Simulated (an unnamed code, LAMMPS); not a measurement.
## Elastic response of glassy 59SiO2-21CaO-14ZnO-7Cr2O3 (mol %) (81 atoms)

Aim: relax glassy 59SiO2-21CaO-14ZnO-7Cr2O3 (mol %) (81 atoms), then change its volume to read the bulk modulus from the stress.

Method: Kohn-Sham DFT, PBE, PAW (set soft_2), plane waves, in the unnamed code.

### Step 1. Starting point

The cell holds 81 atoms: 17 Si, 6 Ca, 4 Zn, 4 Cr and 50 O. Its edges and angles: a = 10.150 Å, b = 10.150 Å, c = 10.150 Å, α = 90.0°, β = 90.0°, γ = 90.0°. 81 atoms (17 Si, 6 Ca, 4 Zn, 4 Cr, 50 O) placed at random at 2.92 g/cm³, melted at 4000 K for 10 ps at fixed volume with the Morse and Coulomb pair potential with partial charges (Pedone, Malavasi, Menziani, Cormack and Segre, J. Phys. Chem. B 110, 11780 (2006)). Quenched from 4000 K to 300 K at 20 K/ps and fixed volume, held 10 ps at zero pressure.

Limits known from the start: The quench rate of 20 K/ps far exceeds what a furnace or splat quench reaches, so expect more defects and frozen-in strain than in a real sample. The starting topology of bonds comes from the classical model, and needn't be the one that DFT or experiment would give. Without a Hubbard term or exact exchange, open shells on Cr are likely too delocalised. Sampling is at Γ alone.

### Step 2. Single point at the start

A single point comes first, to see the forces before anything moves.

Contents of input.yaml:

```yaml
crystal:
  lattice:
    - [10.14983, 0.0, 0.0]
    - [0.0, 10.14983, 0.0]
    - [0.0, 0.0, 10.14983]
  atoms:
    - { symbol: Si, position: [0.26392, 0.14666, 0.9921] }
    - { symbol: Si, position: [0.83602, 0.56795, 0.96915] }
    - { symbol: Si, position: [0.46122, 0.14739, 0.33918] }
    - { symbol: Si, position: [0.15152, 0.59621, 0.02603] }
    - { symbol: Si, position: [0.40927, 0.55615, 0.52364] }
    - { symbol: Si, position: [0.72461, 0.51344, 0.52867] }
    - { symbol: Si, position: [0.74052, 0.21529, 0.45224] }
    - { symbol: Si, position: [0.0722, 0.10341, 0.7529] }
    - { symbol: Si, position: [0.88729, 0.91371, 0.1644] }
    - { symbol: Si, position: [0.97458, 0.58651, 0.63966] }
    - { symbol: Si, position: [0.49033, 0.01098, 0.82545] }
    - { symbol: Si, position: [0.23794, 0.86264, 0.12099] }
    - { symbol: Si, position: [0.77157, 0.9225, 0.54604] }
    - { symbol: Si, position: [0.62141, 0.04959, 0.09375] }
    - { symbol: Si, position: [0.77733, 0.64838, 0.24944] }
    - { symbol: Si, position: [0.9643, 0.19083, 0.23996] }
    - { symbol: Si, position: [0.43211, 0.50466, 0.94977] }
    - { symbol: Ca, position: [0.22537, 0.79903, 0.71319] }
    - { symbol: Ca, position: [0.7207, 0.25208, 0.802] }
    - { symbol: Ca, position: [0.62743, 0.72208, 0.73279] }
    - { symbol: Ca, position: [0.38774, 0.25912, 0.70451] }
    - { symbol: Ca, position: [0.13071, 0.37896, 0.49713] }
    - { symbol: Ca, position: [0.01934, 0.34678, 0.88566] }
    - { symbol: Zn, position: [0.45022, 0.65969, 0.23163] }
    - { symbol: Zn, position: [0.43482, 0.88298, 0.53023] }
    - { symbol: Zn, position: [0.55126, 0.7771, 0.04327] }
    - { symbol: Zn, position: [0.77818, 0.33526, 0.0847] }
    - { symbol: Cr, position: [0.18146, 0.05837, 0.44616], spin: -3.0 }
    - { symbol: Cr, position: [0.31807, 0.40117, 0.21378], spin: 3.0 }
    - { symbol: Cr, position: [0.0409, 0.78324, 0.39634], spin: 3.0 }
    - { symbol: Cr, position: [0.93583, 0.84646, 0.83472], spin: 3.0 }
    - { symbol: O, position: [0.76305, 0.57721, 0.38598] }
    - { symbol: O, position: [0.23406, 0.02301, 0.08306] }
    - { symbol: O, position: [0.58634, 0.19819, 0.41392] }
    - { symbol: O, position: [0.77896, 0.69881, 0.91544] }
    - { symbol: O, position: [0.38454, 0.81057, 0.13996] }
    - { symbol: O, position: [0.95723, 0.0291, 0.24173] }
    - { symbol: O, position: [0.49514, 0.38338, 0.8664] }
    - { symbol: O, position: [0.28278, 0.27818, 0.0701] }
    - { symbol: O, position: [0.66584, 0.18518, 0.0381] }
    - { symbol: O, position: [0.79626, 0.54326, 0.12529] }
    - { symbol: O, position: [0.08314, 0.95684, 0.79192] }
    - { symbol: O, position: [0.16934, 0.52801, 0.16615] }
    - { symbol: O, position: [0.95332, 0.25999, 0.09716] }
    - { symbol: O, position: [0.15546, 0.14736, 0.61086] }
    - { symbol: O, position: [0.87488, 0.85511, 0.46155] }
    - { symbol: O, position: [0.63675, 0.72792, 0.20944] }
    - { symbol: O, position: [0.77907, 0.07707, 0.5122] }
    - { symbol: O, position: [0.51183, 0.07896, 0.20896] }
    - { symbol: O, position: [0.56905, 0.10769, 0.72751] }
    - { symbol: O, position: [0.04464, 0.60509, 0.49529] }
    - { symbol: O, position: [0.01511, 0.70228, 0.73066] }
    - { symbol: O, position: [0.01227, 0.44637, 0.68577] }
    - { symbol: O, position: [0.38976, 0.54248, 0.36495] }
    - { symbol: O, position: [0.15529, 0.17413, 0.88336] }
    - { symbol: O, position: [0.93203, 0.15985, 0.75948] }
    - { symbol: O, position: [0.37362, 0.70095, 0.56552] }
    - { symbol: O, position: [0.93746, 0.88589, 0.02304] }
    - { symbol: O, position: [0.37938, 0.03264, 0.42876] }
    - { symbol: O, position: [0.08151, 0.21591, 0.34087] }
    - { symbol: O, position: [0.57671, 0.9628, 0.95927] }
    - { symbol: O, position: [0.44494, 0.50085, 0.11178] }
    - { symbol: O, position: [0.35793, 0.25911, 0.32844] }
    - { symbol: O, position: [0.385, 0.10151, 0.89842] }
    - { symbol: O, position: [0.78968, 0.42863, 0.90799] }
    - { symbol: O, position: [0.18352, 0.75168, 0.01918] }
    - { symbol: O, position: [0.16445, 0.84504, 0.25889] }
    - { symbol: O, position: [0.3319, 0.44018, 0.59414] }
    - { symbol: O, position: [0.7399, 0.9783, 0.157] }
    - { symbol: O, position: [0.74625, 0.35979, 0.5268] }
    - { symbol: O, position: [0.50311, 0.63654, 0.91164] }
    - { symbol: O, position: [0.14053, 0.88856, 0.5113] }
    - { symbol: O, position: [0.89629, 0.75814, 0.23243] }
    - { symbol: O, position: [0.26832, 0.53256, 0.93226] }
    - { symbol: O, position: [0.814, 0.59266, 0.63322] }
    - { symbol: O, position: [0.00692, 0.5639, 0.9698] }
    - { symbol: O, position: [0.82994, 0.24663, 0.3108] }
    - { symbol: O, position: [0.57135, 0.54122, 0.55884] }
    - { symbol: O, position: [0.80822, 0.8945, 0.70367] }
    - { symbol: O, position: [0.63307, 0.85344, 0.5307] }
    - { symbol: O, position: [0.42741, 0.90238, 0.7423] }
magnetization:
  spin_polarized: true
kpoints:
  mp_grid: { grid: [1, 1, 1] }
hamiltonian:
  xc: pbe
scf:
  occupations: { method: gaussian, width: 0.025 }
  lower_state_search: "off"
output:
  forces: true
```

Command:

```sh
> dft run input.yaml --threads 4 --pin off --max-ram 8192MiB --backend cpu --events-out ev --progress --plain --runs-dir out
```

Numbers of over 12 decimals in the logs are rounded to 6 here.

The log of the run:

```text
[...]
Pseudopotentials: kind: paw
Pseudopotential: Si, paw, valence charge 4, recommended cutoff 420 eV (normal), Si.paw
Pseudopotential: Ca, paw, valence charge 10, recommended cutoff 420 eV (normal), Ca.paw
Pseudopotential: Zn, paw, valence charge 12, recommended cutoff 420 eV (normal), Zn.paw
Pseudopotential: Cr, paw, valence charge 14, recommended cutoff 420 eV (normal), Cr.paw
Pseudopotential: O, paw, valence charge 6, recommended cutoff 420 eV (normal), O.paw
[... 5 lines on functional and potentials left out ...]
Crystal: 81 atoms, lattice volume = 1045.626 Å³
Basis set: ecut = 420 eV, 20341 PW (Γ), exchange–correlation on 144×144×144 points (8 copies of the dense FFT grid, shifted against one another)
Bands: 353, of which v1, the nominal top of the filled ones, is band 266 counted from 1 (265 counted from 0)
Symmetry: 1 space group operations
Space group: P1 (ITA 1), of the structure as read, at distance tolerance 1.0e-4 Å
Magnetic group: BNS 1.1 (UNI 1), of the structure as read, at distance tolerance 1.0e-4 Å
k-points: 1
[... 11 lines on functional and potentials left out ...]
Initial density: superposition of atomic densities (chi_scale 0.1, normalization cell, long waves <1 % of neutral atoms (reshape's long-wave potential 1.00 eV rms, cloud 2.42 Å wide))
Starting moments: Σ|m| = 12 μB on 4 of 81 sites
Initial wavefunctions: pseudopotential atomic-orbital guess
[...]
SCF iter   1: F=—  HF=-76985.662766 eV  |F-HF|=—  |Δ(HF+E_count)|=         —  Δρ=6.26e-2 (↑5.26e-2 ↓6.26e-2)  dr2=1.99e2  dr2_m=3.77e0  M=2.000 μB ∫|m|=13.965 μB  β_m=0.30  ethr=3.10e-3  ⟨swp⟩=8.5  Hψ=3317  notcnv=0  defer=97
preconditioner: auto → Resta (q_TF=auto, 2.438 Å⁻¹)  ε∞=4.9  [insulator: Δε(μ)=0.132 eV  Ē_g=12.369 eV  σ=0.025 eV  W_gap=1.00  n_scr=250 (ndim 8)  ℏωp=24.4 eV  f_vac=0.020  D(μ)=0.04/eV (n_scr^D=0)  ε∞_Penn≈4.9]
spin=Collinear: Resta preconditioning applied to the charge; magnetization (m = ρ↑ − ρ↓) channel mixes plain (no charge-response kernel on spin).
SCF iter   2: F=—  HF=-76969.291248 eV  |F-HF|=—  |Δ(HF+E_count)|=    1.64e1  Δρ=7.90e-2 (↑5.35e-2 ↓7.90e-2)  dr2=2.52e2  dr2_m=8.00e0  M=8.881 μB ∫|m|=9.774 μB  β_m=0.30  ethr=3.10e-3  ⟨swp⟩=3.0  Hψ=1355  notcnv=0  defer=161
preconditioner: auto → Kerker (q_TF=auto, 2.438 Å⁻¹)  [metal: Δε(μ)=0.005 eV  Ē_g=13.827 eV  σ=0.025 eV  W_gap=0.12  n_scr=250 (ndim 8)  ℏωp=25.3 eV  f_vac=0.022  D(μ)=44.64/eV (n_scr^D=388)]
spin=Collinear: Kerker preconditioning applied to the charge; magnetization (m = ρ↑ − ρ↓) channel mixes plain (no charge-response kernel on spin).
SCF iter   3: F=—  HF=-76960.854861 eV  |F-HF|=—  |Δ(HF+E_count)|=    8.44e0  Δρ=6.25e-2 (↑6.25e-2 ↓5.14e-2)  dr2=1.85e2  dr2_m=6.97e0  M=2.000 μB ∫|m|=11.063 μB  β_m=0.30  ethr=3.10e-3  ⟨swp⟩=3.5  Hψ=1370  notcnv=0  defer=156
Mixer restart at iter 3: flushing history
spin-set hold released at iteration 3 (the charge has settled, or the pull on large starting moments outlasts its swing): the magnetisation degrees of freedom join the quasi-Newton model from the next iteration; the mixer history was flushed
SCF iter   4: F=—  HF=-76965.755587 eV  |F-HF|=—  |Δ(HF+E_count)|=    4.90e0  Δρ=9.69e-2 (↑6.69e-2 ↓9.69e-2)  dr2=4.23e2  dr2_m=8.28e0  M=4.456 μB ∫|m|=6.448 μB  β_m=0.18  ethr=3.10e-3  ⟨swp⟩=4.0  Hψ=1766  notcnv=0  defer=160  recentre
SCF iter   5: F=—  HF=-76952.077008 eV  |F-HF|=—  |Δ(HF+E_count)|=    1.37e1  Δρ=5.71e-2 (↑5.71e-2 ↓3.09e-2)  dr2=1.17e2  dr2_m=6.45e0  M=4.000 μB ∫|m|=12.493 μB  β_m=0.22  ethr=3.10e-3  ⟨swp⟩=3.0  Hψ=1640  notcnv=0  defer=156
[...]
SCF iter  15: F=—  HF=-76940.134426 eV  |F-HF|=—  |Δ(HF+E_count)|=   8.06e-3  Δρ=3.36e-3 (↑3.36e-3 ↓2.14e-3)  dr2=3.89e-1  dr2_m=2.59e-2  M=6.000 μB ∫|m|=12.501 μB  β_m=0.66  ethr=1.08e-4  ⟨swp⟩=3.5  Hψ=1355  notcnv=0  defer=158
preconditioner: auto → Resta (q_TF=auto, 2.438 Å⁻¹)  ε∞=4.0  [insulator: Δε(μ)=0.318 eV  Ē_g=14.541 eV  σ=0.025 eV  W_gap=1.00  n_scr=250 (ndim 8)  ℏωp=25.4 eV  f_vac=0.109  D(μ)=0.00/eV (n_scr^D=0)  ε∞_Penn≈4.0]
spin=Collinear: Resta preconditioning applied to the charge; magnetization (m = ρ↑ − ρ↓) channel mixes plain (no charge-response kernel on spin).
SCF iter  16: F=—  HF=-76940.087336 eV  |F-HF|=—  |Δ(HF+E_count)|=   4.71e-2  Δρ=1.56e-3 (↑1.54e-3 ↓1.56e-3)  dr2=9.71e-2  dr2_m=6.24e-3  M=5.985 μB ∫|m|=12.497 μB  β_m=0.65  ethr=7.32e-5  ⟨swp⟩=6.0  Hψ=1532  notcnv=0  defer=160
SCF iter  17: F=—  HF=-76940.077420 eV  |F-HF|=—  |Δ(HF+E_count)|=   9.92e-3  Δρ=8.91e-4 (↑8.91e-4 ↓5.99e-4)  dr2=2.44e-2  dr2_m=7.71e-4  M=5.946 μB ∫|m|=12.507 μB  β_m=0.64  ethr=1.82e-5  ⟨swp⟩=3.0  Hψ=1638  notcnv=0  defer=161
[...]
SCF iter  29: F=—  HF=-76940.077667 eV  |F-HF|=—  |Δ(HF+E_count)|=   1.46e-8  Δρ=3.93e-6 (↑3.36e-6 ↓3.93e-6)  dr2=5.19e-7  dr2_m=5.08e-8  M=5.941 μB ∫|m|=12.502 μB  β_m=0.47  ethr=1.88e-11  ⟨swp⟩=3.0  Hψ=1540  notcnv=0
SCF iter  30: F=-76940.077667 eV  HF=-76940.077667 eV  |F-HF|=4.79e-8  |Δ(HF+E_count)|=   7.09e-9  Δρ=1.26e-6 (↑1.26e-6 ↓1.20e-6)  dr2=5.74e-8  dr2_m=5.79e-9  M=5.942 μB ∫|m|=12.502 μB  ethr=1.88e-11  ⟨swp⟩=1.0  Hψ=1268  notcnv=0
SCF 1 converged in 30 iterations: F = -76940.077667 eV  dr2 = 5.74e-8
[...]
SCF converged after 30 iterations
Magnetization: 5.9416 μB (268.9708 up, 263.0292 down)
Absolute magnetization: 12.5386 μB (∫|ρ↑−ρ↓|, with the PAW one-centre terms)
Spin contamination: 3.0593 ħ² per cell (⟨S²⟩ above its minimum at these occupations)
Per-site moments (μB) at R_I (Å): [(0.000490865, 0.645056), (0.000106949, 0.638607), (0.00123605, 0.638615), (0.00211882, 0.656707), (1.5020434098424735e-5, 0.648508), [...]
Free energy (F): -76940.077667 eV
Harris-Foulkes:  -76940.077667 eV  (|F-HF|=4.79e-8)
Internal energy: -76940.075313 eV  (E = F + TS)
E sigma→0 (E₀):  -76940.076490 eV
Entropy (-TS):   -0.002354 eV (-0.029 meV/atom)
Fermi energy:    6.657312 eV
--- Per-component energies (eV) ---
[...]
Σ components = -76940.077667   (vs F -76940.077667, Δ=0.00e0)
--- Forces (eV/Å), atoms counted from 1 ---
  atom   1  Si     1.33043949    -0.10963749     1.33335904
  atom   2  Si     1.92917158     0.03198754     0.44497136
  atom   3  Si    -0.83814741    -2.20665237     0.31697074
  atom   4  Si     1.99436697    -0.49661168     0.67859639
[...]
atom  81  O     -1.46675694    -3.36702714    -1.56502745
  max |Σ_I F_I| component: 9.33e-5 eV/Å
```

Elapsed: 41 s, on 4 threads of AMD EPYC 7R13 (Zen 3), shared host; peak memory 2.3 GiB.

The r.m.s. force at the start is 1.3 eV/Å.

[end of part 1 of 4]

[Logs are printed without paths, hosts, clocks, repeated set-up lines and the standing remarks that a program may print on its own settings, such as how far it seeks lower states.]

[Hosts, paths, dates, database ids (printed as entryN), source tags and the programs' standing remarks are cut or masked in the printed files.]
